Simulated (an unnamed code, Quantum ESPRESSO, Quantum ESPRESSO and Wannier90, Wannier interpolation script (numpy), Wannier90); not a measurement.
# YTe: intrinsic spin Hall effect

How well does YTe turn a charge current into a spin current?

Calculated with Quantum ESPRESSO and Wannier90; PBE, plane waves, spinors with spin–orbit coupling; Wannier interpolation.

The database entry behind the starting cell differs from later determinations by our own check (0.1 to 0.3 % short, probably kX units), so it need not match the best structure at ambient conditions.

## (1) Set-up

It takes space group Fm-3m (No. 225, cubic). Conventional cell: a = 6.080 Å, b = 6.080 Å, c = 6.080 Å, α = 90.00°, β = 90.00°, γ = 90.00°. Nearest to Y lie 6 Te at 3.04 Å. Nearest to Te lie 6 Y at 3.04 Å. Farther neighbours and most contacts between anions are not listed.

The cell is taken from the Crystallography Open Database. 

## (2) The state with spin–orbit coupling

Without spin–orbit coupling the spin Hall conductivity of a non-magnetic crystal vanishes, so the run uses two-component states. It also sets the energy scale for the windows of the Wannier step.

scf.in

```
&control
  calculation = 'scf', prefix = 'w', outdir = './tmp', pseudo_dir = './pseudo'
/
&system
  ibrav = 0, nat = 2, ntyp = 2
  ecutwfc = 54
  occupations = 'smearing', smearing = 'fd', degauss = 0.003675
  nbnd = 41
  noncolin = .true., lspinorb = .true.
/
&electrons
  conv_thr = 1e-09, mixing_beta = 0.4, mixing_mode = 'local-TF', electron_maxstep = 100
/
CELL_PARAMETERS angstrom
 0.00000000 3.04000000 3.04000000
 3.04000000 0.00000000 3.04000000
 3.04000000 3.04000000 0.00000000
ATOMIC_SPECIES
 Y 1.0 Y.upf
 Te 1.0 Te.upf
ATOMIC_POSITIONS crystal
 Y 0.50000000 0.50000000 0.50000000
 Te 0.00000000 0.00000000 0.00000000
K_POINTS automatic
 6 6 6 0 0 0
```

The run is started by

```sh
> OMP_NUM_THREADS=1 mpirun -n 2 pw.x -nk 2 -in scf.in > scf.out
```

The log of the run:

```text
[excerpt: banner, timings and solver notes left out]
Program PWSCF v.7.5 starts
     bravais-lattice index     =            0
     lattice parameter (alat)  =       8.1243  a.u.
     unit-cell volume          =     379.1817 (a.u.)^3
     number of atoms/cell      =            2
     number of atomic types    =            2
     number of electrons       =        27.00
     number of Kohn-Sham states=           41
     kinetic-energy cutoff     =      54.0000  Ry
     charge density cutoff     =     216.0000  Ry
     scf convergence threshold =      1.0E-09
     mixing beta               =       0.4000
     number of iterations used =            8  local-TF  mixing
     Exchange-correlation= PBE
                           (   1   4   3   4   0   0   0)
     Non magnetic calculation with spin-orbit
     celldm(1)=   8.124328  celldm(2)=   0.000000  celldm(3)=   0.000000
     celldm(4)=   0.000000  celldm(5)=   0.000000  celldm(6)=   0.000000
     crystal axes: (cart. coord. in units of alat)
               a(1) = (   0.000000   0.707107   0.707107 )
               a(2) = (   0.707107   0.000000   0.707107 )
               a(3) = (   0.707107   0.707107   0.000000 )
     reciprocal axes: (cart. coord. in units 2 pi/alat)
               b(1) = ( -0.707107  0.707107  0.707107 )
               b(2) = (  0.707107 -0.707107  0.707107 )
               b(3) = (  0.707107  0.707107 -0.707107 )
     PseudoPot. # 1 for Y  read from file:
     ./pseudo/Y.upf
     Pseudo is Norm-conserving + core correction, Zval = 11.0
     Generated using ONCVPSP code by D. R. Hamann
     PseudoPot. # 2 for Te read from file:
     ./pseudo/Te.upf
     Pseudo is Norm-conserving + core correction, Zval = 16.0
     Generated using ONCVPSP code by D. R. Hamann
     atomic species   valence    mass     pseudopotential
     Y                11.00     1.00000     Y ( 1.00)
     Te               16.00     1.00000     Te( 1.00)
     48 Sym. Ops., with inversion, found
   Cartesian axes
     site n.     atom                  positions (alat units)
         1        Y      tau(   1) = (   0.7071068   0.7071068   0.7071068  )
         2        Te     tau(   2) = (   0.0000000   0.0000000   0.0000000  )
     number of k points=    16  Fermi-Dirac smearing, width (Ry)=  0.0037
                       cart. coord. in units 2pi/alat
        k(    1) = (   0.0000000   0.0000000   0.0000000), wk =   0.0046296
        k(    2) = (   0.1178511   0.1178511  -0.1178511), wk =   0.0370370
[... cut ...]
    21.7287
          k =-0.2357-0.4714 0.7071 (  2543 PWs)   bands (ev):
   -31.0247 -31.0247 -26.0572 -26.0572 -26.0499 -26.0499 -24.6016 -24.6016
   -24.5961 -24.5961 -24.5782 -24.5782 -12.0539 -12.0539 -10.6559 -10.6559
   -10.6053 -10.6053   0.3849   0.3849   7.2033   7.2033   8.5118   8.5118
     8.8812   8.8812  12.6149  12.6149  14.2890  14.2890  14.6994  14.6994
    15.0042  15.0042  16.0338  16.0338  17.2256  17.2256  18.5964  18.5965
    19.3816
          k =-0.1179-0.3536 0.5893 (  2542 PWs)   bands (ev):
   -31.0237 -31.0237 -26.0548 -26.0548 -26.0519 -26.0519 -24.6002 -24.6002
   -24.5970 -24.5970 -24.5781 -24.5781 -12.0606 -12.0606 -10.6637 -10.6637
   -10.6153 -10.6153   0.5094   0.5094   7.2213   7.2213   8.1328   8.1328
     8.6390   8.6390  13.5139  13.5139  13.6220  13.6220  14.8792  14.8792
    15.4218  15.4218  15.6465  15.6465  17.6108  17.6108  19.2679  19.2679
    19.8184
          k =-0.7071 0.2357 0.0000 (  2536 PWs)   bands (ev):
   -31.0236 -31.0236 -26.0535 -26.0535 -26.0492 -26.0492 -24.5982 -24.5982
   -24.5968 -24.5968 -24.5742 -24.5742 -12.0636 -12.0636 -10.6590 -10.6590
   -10.6282 -10.6282   0.4280   0.4280   7.6721   7.6721   8.3015   8.3015
     8.6338   8.6338  12.3981  12.3981  14.2214  14.2214  14.5571  14.5571
    15.2960  15.2960  15.3920  15.3920  17.1646  17.1646  19.6671  19.6671
    20.2787
     the Fermi energy is    12.7825 ev
!    total energy              =    -291.34109785 Ry
     estimated scf accuracy    <          3.4E-10 Ry
     smearing contrib. (-TS)   =      -0.00056991 Ry
     internal energy E=F+TS    =    -291.34052794 Ry
     The total energy is F=E-TS. E is the sum of the following terms:
     one-electron contribution =    -105.48375531 Ry
     hartree contribution      =      63.27330904 Ry
     xc contribution           =     -65.30375556 Ry
     ewald contribution        =    -183.82632610 Ry
     convergence has been achieved in   8 iterations
     XML data file, charge density, pseudopotentials, collected wavefunctions
     Called by init_run:
     Called by electrons:
     Called by c_bands:
     Called by *egterg:
     Called by h_psi:
                                        0.00s GPU  (     305 calls)
     General routines
     Parallel routines
=------------------------------------------------------------------------------=
   JOB DONE.
=------------------------------------------------------------------------------=
=------------------------------------------------------------------------------=
   JOB DONE.
=------------------------------------------------------------------------------=
```

It took 24 s on 2 MPI ranks of Arm Neoverse V2, shared host.

Read from the output:

| Quantity | Value |
| --- | --- |
| Fermi energy | 12.78 eV |

The run, held to time reversal, converged; its Fermi energy lies at 12.78 eV on this program's zero.

## (3) Reference path

A path that lies mostly off the mesh serves as the test of the interpolation.

bands.in

```
&control
  calculation = 'bands', prefix = 'w', outdir = './tmp', pseudo_dir = './pseudo', verbosity = 'low'
/
&system
  ibrav = 0, nat = 2, ntyp = 2
  ecutwfc = 54
  occupations = 'smearing', smearing = 'fd', degauss = 0.003675
  nbnd = 41
  noncolin = .true., lspinorb = .true.
/
&electrons
  conv_thr = 1e-09, mixing_beta = 0.4, mixing_mode = 'local-TF', electron_maxstep = 100, diago_full_acc = .true.
/
CELL_PARAMETERS angstrom
 0.00000000 3.04000000 3.04000000
 3.04000000 0.00000000 3.04000000
 3.04000000 3.04000000 0.00000000
ATOMIC_SPECIES
 Y 1.0 Y.upf
 Te 1.0 Te.upf
ATOMIC_POSITIONS crystal
 Y 0.50000000 0.50000000 0.50000000
 Te 0.00000000 0.00000000 0.00000000
K_POINTS crystal_b
6
 0.00000000 0.00000000 0.00000000 10
 0.50000000 0.00000000 0.50000000 10
 0.62500000 0.25000000 0.62500000 10
 0.37500000 0.37500000 0.75000000 10
 0.00000000 0.00000000 0.00000000 10
 0.50000000 0.50000000 0.50000000 10
```

The run is started by

```sh
> OMP_NUM_THREADS=1 mpirun -n 2 pw.x -nk 2 -in bands.in > bands.out
```

The log of the run:

```text
[excerpt: banner, timings and solver notes left out]
[banner, memory and clock lines left out]
     bravais-lattice index     =            0
     lattice parameter (alat)  =       8.1243  a.u.
     unit-cell volume          =     379.1817 (a.u.)^3
     number of atoms/cell      =            2
     number of atomic types    =            2
     number of electrons       =        27.00
     number of Kohn-Sham states=           41
     kinetic-energy cutoff     =      54.0000  Ry
     charge density cutoff     =     216.0000  Ry
     Exchange-correlation= PBE
[...]
18.3364
          k = 0.3536 0.3536 0.3536 (  2512 PWs)   bands (ev):
   -31.0245 -31.0245 -26.0476 -26.0476 -26.0421 -26.0421 -24.5965 -24.5965
   -24.5838 -24.5838 -24.5713 -24.5713 -12.0515 -12.0515 -10.6758 -10.6758
   -10.5738 -10.5738   0.6123   0.6123   6.3192   6.3192   8.3619   8.3619
     8.7400   8.7400  14.3386  14.3386  14.5280  14.5280  14.5560  14.5560
    14.7301  14.7301  17.3258  17.3258  17.4022  17.4022  18.0361  18.0361
    18.3296
     XML data file, pseudopotentials, collected wavefunctions
                                        0.00s GPU  (    1361 calls)
                                        0.00s GPU  (    1361 calls)
```

Wall time 63 s (2 MPI ranks).

## (4) States on the Wannier mesh

This interface needs every point of a uniform mesh, without symmetry, and many empty states for the outer window.

nscf.in

```
&control
  calculation = 'nscf', prefix = 'w', outdir = './tmp', pseudo_dir = './pseudo', verbosity = 'low'
/
&system
  ibrav = 0, nat = 2, ntyp = 2
  ecutwfc = 54
  occupations = 'smearing', smearing = 'fd', degauss = 0.003675
  nbnd = 50
  noncolin = .true., lspinorb = .true.
  nosym = .true., noinv = .true.
/
&electrons
  conv_thr = 1e-09, mixing_beta = 0.4, mixing_mode = 'local-TF', electron_maxstep = 100, diago_full_acc = .true.
/
CELL_PARAMETERS angstrom
 0.00000000 3.04000000 3.04000000
 3.04000000 0.00000000 3.04000000
 3.04000000 3.04000000 0.00000000
ATOMIC_SPECIES
 Y 1.0 Y.upf
 Te 1.0 Te.upf
ATOMIC_POSITIONS crystal
 Y 0.50000000 0.50000000 0.50000000
 Te 0.00000000 0.00000000 0.00000000
K_POINTS crystal
64
 0.0000000000 0.0000000000 0.0000000000 0.01562500
 0.0000000000 0.0000000000 0.2500000000 0.01562500
 0.0000000000 0.0000000000 0.5000000000 0.01562500
 ... (the rest of the uniform mesh)
```

The run is started by

```sh
> OMP_NUM_THREADS=1 mpirun -n 2 pw.x -nk 2 -in nscf.in > nscf.out
```

The log of the run:

```text
[excerpt: banner, timings and solver notes left out]
[banner, memory and clock lines left out]
     bravais-lattice index     =            0
     lattice parameter (alat)  =       8.1243  a.u.
     unit-cell volume          =     379.1817 (a.u.)^3
     number of atoms/cell      =            2
     number of atomic types    =            2
     number of electrons       =        27.00
     number of Kohn-Sham states=           50
     kinetic-energy cutoff     =      54.0000  Ry
     charge density cutoff     =     216.0000  Ry
[...]
-10.5732 -10.5732  -0.0285  -0.0285   7.9018   7.9018   9.0807   9.0807
     9.4609   9.4609  12.9693  12.9693  13.2828  13.2828  13.2899  13.2899
    15.2187  15.2187  15.4250  15.4250  16.5988  16.5988  19.0277  19.0277
    20.1971  20.1971  20.3005  20.3005  21.0320  21.0320  23.6758  23.6758
    23.7326  23.7326
     the Fermi energy is    12.4986 ev
     (compare with:    12.7825 eV, computed in scf)
     XML data file, pseudopotentials, collected wavefunctions
                                        0.00s GPU  (    1169 calls)
                                        0.00s GPU  (    1169 calls)
```

Run time: 88 s. Hardware: 2 MPI ranks; 2.9 min of CPU time.

## (5) The interface to Wannier90

Overlaps between neighbouring points give spreads and the position operator; the spin matrices serve the spin current.

pw2wan.in

```
&inputpp
  outdir = './tmp', prefix = 'w', seedname = 'w'
  write_mmn = .true., write_amn = .true., write_spn = .true., spn_formatted = .true.
/
```

The run is started by

```sh
> OMP_NUM_THREADS=1 mpirun -n 2 pw2wannier90.x -in pw2wan.in > pw2wannier90.out
```

The log of the run:

```text
[excerpt: banner, timings and solver notes left out]
[banner, memory and clock lines left out]
     Reading nscf_save data
     ./tmp/w.save/
     IMPORTANT: XC functional enforced from input :
     Exchange-correlation= PBE
                           (   1   4   3   4   0   0   0)
     Any further DFT definition will be discarded
     Please, verify this is what you really want
     Reading collected, re-writing distributed wavefunctions
      Spin CASE ( non-collinear )
  Wannier mode is: standalone
  -----------------
  *** Reading nnkp
  -----------------
[...]
0.707107    0.707107    0.707107  2  1  1    1.000000
[... cut ...]
  *** Compute  A projections
  Number of local k points =       64
  AMN calculated
  ---------------
  *** Compute  M
  ---------------
  Number of local k points =       64
  MMN calculated
  ------------------
  *** Compute  Spin
  ------------------
  Number of local k points =       64
  SPIN calculated
  *** Orbital terms are not computed
  *** SHC terms are not computed
  ----------------
  *** Write bands
  ----------------
  *** Plot info is not printed
  *** Parity info is not printed
  ------------
  *** Stop pp
  ------------
     Internal routines:
     Internal routines:
```

Wall time 22 s (2 MPI ranks).

## (6) Wannier90

The subspace is chosen for smoothness across the zone with the frozen states kept; with no localisation steps the functions are the projections of the trial orbitals on that subspace.

w.win

```
num_wann = 20
num_bands = 32
exclude_bands = 1-18
dis_win_max = 23.53
dis_froz_max = 14.2
dis_num_iter = 100
dis_conv_tol = 1e-7
dis_mix_ratio = 0.8
num_iter = 0
conv_tol = 1e-6
conv_window = 4
num_print_cycles = 50
guiding_centres = true
spinors = true
spn_formatted = true
write_u_matrices = true
begin projections
f=0.500000,0.500000,0.500000:s;d
f=0.000000,0.000000,0.000000:s;p
end projections
begin unit_cell_cart
ang
 0.00000000 3.04000000 3.04000000
 3.04000000 0.00000000 3.04000000
 3.04000000 3.04000000 0.00000000
end unit_cell_cart
begin atoms_frac
Y 0.50000000 0.50000000 0.50000000
Te 0.00000000 0.00000000 0.00000000
end atoms_frac
mp_grid = 4 4 4
begin kpoints
 0.0000000000 0.0000000000 0.0000000000
 0.0000000000 0.0000000000 0.2500000000
 0.0000000000 0.0000000000 0.5000000000
 ... (the rest of the uniform mesh)
end kpoints
```

The run is started by

```sh
> OMP_NUM_THREADS=1 mpirun -n 2 wannier90.x w > wannier90.out
```

The log of the run:

```text
[excerpt: banners, tables of k-points and intermediate centres left out]
                                    SYSTEM
                                    ------
                              Lattice Vectors (Ang)
                    a_1     0.000000   3.040000   3.040000
                    a_2     3.040000   0.000000   3.040000
                    a_3     3.040000   3.040000   0.000000
                   Unit Cell Volume:      56.18893  (Ang^3)
                        Reciprocal-Space Vectors (Ang^-1)
                    b_1    -1.033419   1.033419   1.033419
                    b_2     1.033419  -1.033419   1.033419
                    b_3     1.033419   1.033419  -1.033419
 *----------------------------------------------------------------------------*
 |   Site       Fractional Coordinate          Cartesian Coordinate (Ang)     |
 +----------------------------------------------------------------------------+
 | y    1   0.50000   0.50000   0.50000   |    3.04000   3.04000   3.04000    |
 | te   1   0.00000   0.00000   0.00000   |    0.00000   0.00000   0.00000    |
 *----------------------------------------------------------------------------*
                                ------------
                                K-POINT GRID
[... cut ...]
  WF centre and spread    2  (  4.015592,  3.473039,  2.067747 )    10.19172564
  WF centre and spread    3  (  3.050635,  3.035740,  3.005249 )     1.92677451
  WF centre and spread    4  (  3.049863,  3.044099,  3.005964 )     1.92472323
  WF centre and spread    5  (  3.034787,  3.038958,  3.046611 )     2.42816457
  WF centre and spread    6  (  3.031842,  3.041035,  3.046751 )     2.42511307
  WF centre and spread    7  (  3.042923,  3.041316,  3.046029 )     2.42819435
  WF centre and spread    8  (  3.043043,  3.038629,  3.047272 )     2.42771708
  WF centre and spread    9  (  3.065807,  3.030836,  3.037753 )     1.92581897
  WF centre and spread   10  (  3.066766,  3.048634,  3.037524 )     1.92642485
  WF centre and spread   11  (  3.032481,  3.043668,  3.036977 )     2.42684375
  WF centre and spread   12  (  3.034333,  3.036350,  3.037044 )     2.42892832
  WF centre and spread   13  (  0.001109, -0.000391, -0.001033 )     1.45392968
  WF centre and spread   14  (  0.001080,  0.000402, -0.001152 )     1.45424955
  WF centre and spread   15  ( -0.023394,  0.006817, -0.094883 )     2.54063748
  WF centre and spread   16  ( -0.027650, -0.006416, -0.098178 )     2.53696769
  WF centre and spread   17  (  0.096740,  0.011933,  0.024613 )     2.53781916
  WF centre and spread   18  (  0.096019, -0.011739,  0.026557 )     2.53969162
  WF centre and spread   19  ( -0.028451, -0.035649,  0.024098 )     2.54241599
  WF centre and spread   20  ( -0.022585,  0.034184,  0.026956 )     2.54690508
  Sum of centres and spreads ( 38.565767, 36.482671, 34.391953 )    60.80021693
         Spreads (Ang^2)       Omega I      =    36.814177625
        ================       Omega D      =     8.090182431
                               Omega OD     =    15.895856871
    Final Spread (Ang^2)       Omega Total  =    60.800216927
 Writing checkpoint file w.chk... done
 *---------------------------------------------------------------------------*
 |                               PLOTTING                                    |
 *---------------------------------------------------------------------------*
 *===========================================================================*
 *===========================================================================*
 All done: wannier90 exiting
```

Wannier90's subspace iteration was stopped at its cap, which is common practice; the check of the interpolation is the first test of the model.

This step gave:

```
gauge-invariant spread : 36.81 Å²
diagonal spread        : 8.090 Å²
off-diagonal spread    : 15.90 Å²
total spread           : 60.80 Å²
```

(Part 1 of 2 ends here.)

[Logs and program files are shortened in this print: banners, set-up blocks, solver, clock and traceback lines can be left out without a mark of their own.]

[Logs are printed without paths, hosts, clocks, repeated set-up lines and the standing remarks that a program may print on its own settings, such as how far it seeks lower states.]

[Hosts, paths, dates, database ids (printed as entryN), source tags and the programs' standing remarks are cut or masked in the printed files.]

[Where a cell is said to come from a database of computed structures, the database is the Materials Project.]

[Lattice constants of own cells that a recipe calls measured were typed without a cited source.]
